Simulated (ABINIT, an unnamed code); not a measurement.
# A GW chain in ABINIT: GaS (P6_3/mmc), part 3 of 3

Aim: the G0W0 gap of GaS (P6_3/mmc) on PBE, step by step.

ABINIT 10.8.3; PBE and many-body steps on it, plane waves. Known limits of the many-body steps: not at the basis limit; no spin-orbit coupling; coarse k mesh.

So far. Step 4 (Empty states on the mesh, 3×3×1 mesh, 422 bands): On this mesh the gap is 1.644 eV. The earlier step found 1.582 eV, so this mesh misses an edge. Step 5 (Screening, 3×3×1 mesh, 384 bands, screening to 217.7 eV): Local fields lower ε∞ by 13 %. On a Γ-centred mesh this coarse the value itself is usually too large, while a short band sum pulls it down.

### Step 6. Self-energy, 3×3×1 mesh, 384 bands, screening to 217.7 eV

The self-energy is evaluated for the states that the input lists, and the levels follow from it, in one-shot runs by the linearised quasiparticle equation.

This step: G0W0 on PBE, plane waves, norm-conserving pseudopotentials.

The input, run.abi:

```
acell 3*1.0 Angstrom
rprim 
  3.585000000019 -0.000000000004 0.000000000000
  -1.792500000006 3.104701072586 0.000000000000
  0.000000000000 0.000000000000 15.500000000000
ntypat 2
znucl 31 16
natom 8
typat 1 1 1 1 2 2 2 2
xred 
  0.333333333333 0.666666666667 0.170000000000
  0.666666666667 0.333333333333 0.670000000000
  0.333333333333 0.666666666667 0.330000000000
  0.666666666667 0.333333333333 0.830000000000
  0.333333333333 0.666666666667 0.600000000000
  0.666666666667 0.333333333333 0.100000000000
  0.333333333333 0.666666666667 0.900000000000
  0.666666666667 0.333333333333 0.400000000000
pp_dirpath "pseudos"
pseudos "Ga.upf, S.upf"
ecut 45
ngkpt 3 3 1
nshiftk 1
shiftk 0 0 0
kptopt 1
chksymbreak 0
istwfk *1
occopt 1
irdwfk 1
optdriver 4
nband 384
gwcalctyp 0
ecutsigx 45
symsigma 1
nkptgw 1
kptgw 
  0.0000000000 0.0000000000 0.0000000000
bdgw 
  52 56
ecuteps 8
irdscr 1
ppmodel 1
indata_prefix "in"
outdata_prefix "out"
tmpdata_prefix "tmp"
```

Run with:

```bash
> OMP_NUM_THREADS=1 mpirun -n 8 abinit run.abi > log
```

Numbers of over 12 decimals in the logs are rounded to 6 here.

Output:

```text
.Version 10.8.3 of ABINIT. v10.8.2 released Aug 2026.

 Symmetries : space group P6_3/m m c (#194); Bravais hP (primitive hexag.)
[... echo of the input left out ...]
== DATASET  1 ==================================================================
-   mpi_nproc: 8, omp_nthreads: 1 (-1 if OMP is not activated)

--- !DatasetInfo
iteration_state: {dtset: 1, }
dimensions: {natom: 8, nkpt: 3, mband: 384, nsppol: 1, nspinor: 1, nspden: 1, mpw: 16842, }
cutoff_energies: {ecut:  45.0, pawecutdg:  -1.0, }
electrons: {nelect:   1.08000000E+02, charge:   0.00000000E+00, occopt:   1.00000000E+00, tsmear:   1.00000000E-02, }

 SIGMA: Calculation of the GW corrections

 Based on a program developped by R.W. Godby, V. Olevano, G. Onida, and L. Reining.
 Incorporated in ABINIT by V. Olevano, G.-M. Rignanese, and M. Torrent.
.Using double precision arithmetic ; gwpc =  8

[... cell and pseudopotentials left out ...]
--------------------------------------------------------------------------------

 ==== K-mesh for the wavefunctions ====
 Number of points in the irreducible wedge :     3
[... list of points left out ...]
 Together with 24 symmetry operations and time-reversal symmetry
 yields     9 points in the full Brillouin Zone.

 ==== Q-mesh for screening function ====
 Number of points in the irreducible wedge :     3
[... list of points left out ...]
 Together with 24 symmetry operations and time-reversal symmetry
 yields     9 points in the full Brillouin Zone.

 vcoul_init : cutoff-mode = AUXILIARY_FUNCTION
 q-points for optical limit:   1
     1)      0.000010    0.000020    0.000030
 setmesh: FFT mesh size selected  =    36x   36x  180
          total number of points  =       233280

 Number of electrons calculated from density =  108.0000; Expected =  108.0000
 average of density, n =  0.092766
 r_s =    1.3704
 omega_plasma =   29.3798 [eV]

 === KS Band Gaps ===
  >>>> For spin  1
   Minimum direct gap =   1.6435 [eV], located at k-point      :   0.0000  0.0000  0.0000
   Fundamental gap    =   1.6435 [eV], Top of valence bands at :   0.0000  0.0000  0.0000
                                       Bottom of conduction at :   0.0000  0.0000  0.0000
 SIGMA fundamental parameters:
 PLASMON POLE MODEL  1
 number of plane-waves for SigmaX                16751
 number of plane-waves for SigmaC and W           1279
 number of plane-waves for wavefunctions         16751
 number of bands                                   384
 number of independent spin polarizations            1
 number of spinorial components                      1
 number of k-points in IBZ                           3
 number of q-points in IBZ                           3
 number of symmetry operations                      24
 number of k-points in BZ                            9
 number of q-points in BZ                            9
 number of frequencies for dSigma/dE                 9
 frequency step for dSigma/dE [eV]                0.25
 number of omega for Sigma on real axis              0
 max omega for Sigma on real axis  [eV]           0.00
 zcut for avoiding poles [eV]                     0.10

 EPSILON^-1 parameters (SCR file):
 dimension of the eps^-1 matrix on file           1279
 dimension of the eps^-1 matrix used              1279
 number of plane-waves for wavefunctions         16751
 number of bands                                   384
 number of q-points in IBZ                           3
 number of frequencies                               2
 number of real frequencies                          1
 number of imag frequencies                          1

 matrix elements of self-energy operator (all in [eV])

 Perturbative Calculation

--- !SelfEnergy_ee
iteration_state: {dtset: 1, }
kpoint     : [   0.000,    0.000,    0.000, ]
spin       : 1
KS_gap     :    1.644
QP_gap     :    2.741
Delta_QP_KS:    1.097
data: !SigmaeeData |
     Band     E0 <VxcDFT>   SigX SigC(E0)      Z dSigC/dE  Sig(E)    E-E0       E
       52   3.102 -14.314 -17.624   2.221   0.774  -0.291 -15.158  -0.844   2.259
       53   3.102 -14.314 -17.624   2.221   0.774  -0.291 -15.158  -0.844   2.259
       54   4.527 -13.446 -15.736   1.320   0.782  -0.278 -14.205  -0.759   3.768
       55   6.170 -12.608  -8.033  -4.150   0.796  -0.256 -12.270   0.338   6.508
       56   6.872 -12.992  -8.247  -4.247   0.790  -0.265 -12.598   0.394   7.265

== END DATASET(S) ==============================================================
================================================================================

 -outvars: echo values of variables after computation  --------
           etotal      0.0000000000E+00
            nband         384
             nkpt           3
          spgroup         194
 [... the other variables as echoed above ...]

 Calculation completed.
```

Numbers from this step:

```yaml
g0w0_gap_on_the_points_computed: 2.74 eV
starting_gap_on_the_mesh: 1.644 eV
k_of_the_valence_top: 0, 0, 0
k_of_the_conduction_bottom: 0, 0, 0
z_at_the_valence_top: 0.782
z_at_the_conduction_bottom: 0.796
least_direct_g0w0_gap_on_the_computed_points: 2.74 eV
```

The gap on the mesh goes from 1.64 eV to 2.74 eV, a correction of +1.10 eV. The start differs from the 1.58 eV found before because the two sample other k points.

Limits: finite bands, cutoff and mesh; no spin-orbit coupling; coarse k mesh. v1 is the top filled band, c1 the lowest empty one. The levels before and after the correction (eV, zero at the valence-band top of each column):

|  | conduction bottom | valence top |
| --- | --- | --- |
| Kohn-Sham | 1.64 | 0.00 |
| G0W0 | 2.74 | 0.00 |

|  | level | energy (eV) |
| --- | --- | --- |
| Kohn-Sham | Γ v3-v2 | -1.424 |
| Kohn-Sham | Γ v1 | 0.000 |
| Kohn-Sham | Γ c1 | 1.644 |
| Kohn-Sham | Γ c2 | 2.345 |
| G0W0 | Γ v3-v2 | -1.509 |
| G0W0 | Γ v1 | 0.000 |
| G0W0 | Γ c1 | 2.740 |
| G0W0 | Γ c2 | 3.497 |

### Step 8. What came out

```yaml
pbe_gap: 1.58 eV, indirect
g0w0_gap_on_the_mesh: 2.74 eV
g0w0_gap_over_the_zone_rigid_shift: 2.68 eV
gw_settings: 3×3×1 mesh, 384 bands, screening to 217.7 eV, Godby-Needs plasmon pole
known_limits: not at the basis limit; no spin-orbit coupling; coarse k mesh
```

What this shows: G0W0 moves the gap on the mesh from 1.64 eV to 2.74 eV (+1.10 eV), with Z of 0.78 and 0.80 at the edges. The mesh misses the band edges by 0.06 eV in all; a rigid shift gives 2.68 eV for the zone. Local fields lower the RPA ε∞ on this mesh from 11.06 to 9.64; a Γ-centred mesh this coarse tends to raise both, most where the direct gap is narrow, while a short band sum lowers them. Only 1 of the mesh's irreducible points was corrected, so a valley elsewhere could overtake. Against experiment, by G0W0@PBE: the direct gap of 2.74 eV lies −0.31 eV from the measured 3.05 eV (direct, 77 K, quoted 2022); the gap of 2.68 eV lies +0.16 eV from the measured 2.52 eV (optical, 2022); the gap of 2.68 eV lies +0.10 eV from the measured 2.58 eV (indirect, 300 K, 2024). An exciton line or allowed optical edge lies below the quasiparticle gap by the binding energy; a forbidden edge can push the onset above it. The calculation has static nuclei and no excitons; a measured gap holds zero-point and thermal motion, which mostly lowers it. Bands and cutoff are finite, so the gap is not at the basis limit. The miss can reach some tenths of an eV and take either sign; the mesh is an error of its own. In the G0W0 run levels were corrected at 1 k point alone, so a gap called «on the mesh» is the least over those, and an edge elsewhere would be missed. A denser mesh or path gives a starting gap of 1.58 eV: the GW mesh misses a band edge, so its gaps are not the fundamental one. The 3×3×1 mesh is coarse for this cell, which bears on the long-range parts of exchange and screening. The many-body steps are scalar-relativistic: spin-orbit coupling is not in them.

[Paths, hosts, dates, memory and timing lines, banners, echoed tables and standing remarks are left out of the program output.]

[Logs are printed without paths, hosts, clocks, repeated set-up lines and the standing remarks that a program may print on its own settings, such as how far it seeks lower states.]

[Runs of the session that timed out or met a known fault of the program may be left out.]

[Hosts, paths, dates, database ids (printed as entryN), source tags and the programs' standing remarks are cut or masked in the printed files.]

[G0W0 gaps are taken among the corrected bands and points alone; a level outside them can change the order at an edge.]

[Where the unnamed code stands beside ABINIT at settings called matched, ABINIT's density can come from a denser mesh and the files from another edition; pairs whose starting gaps differed by over 0.03 eV were left out, so agreement reads better than it is.]
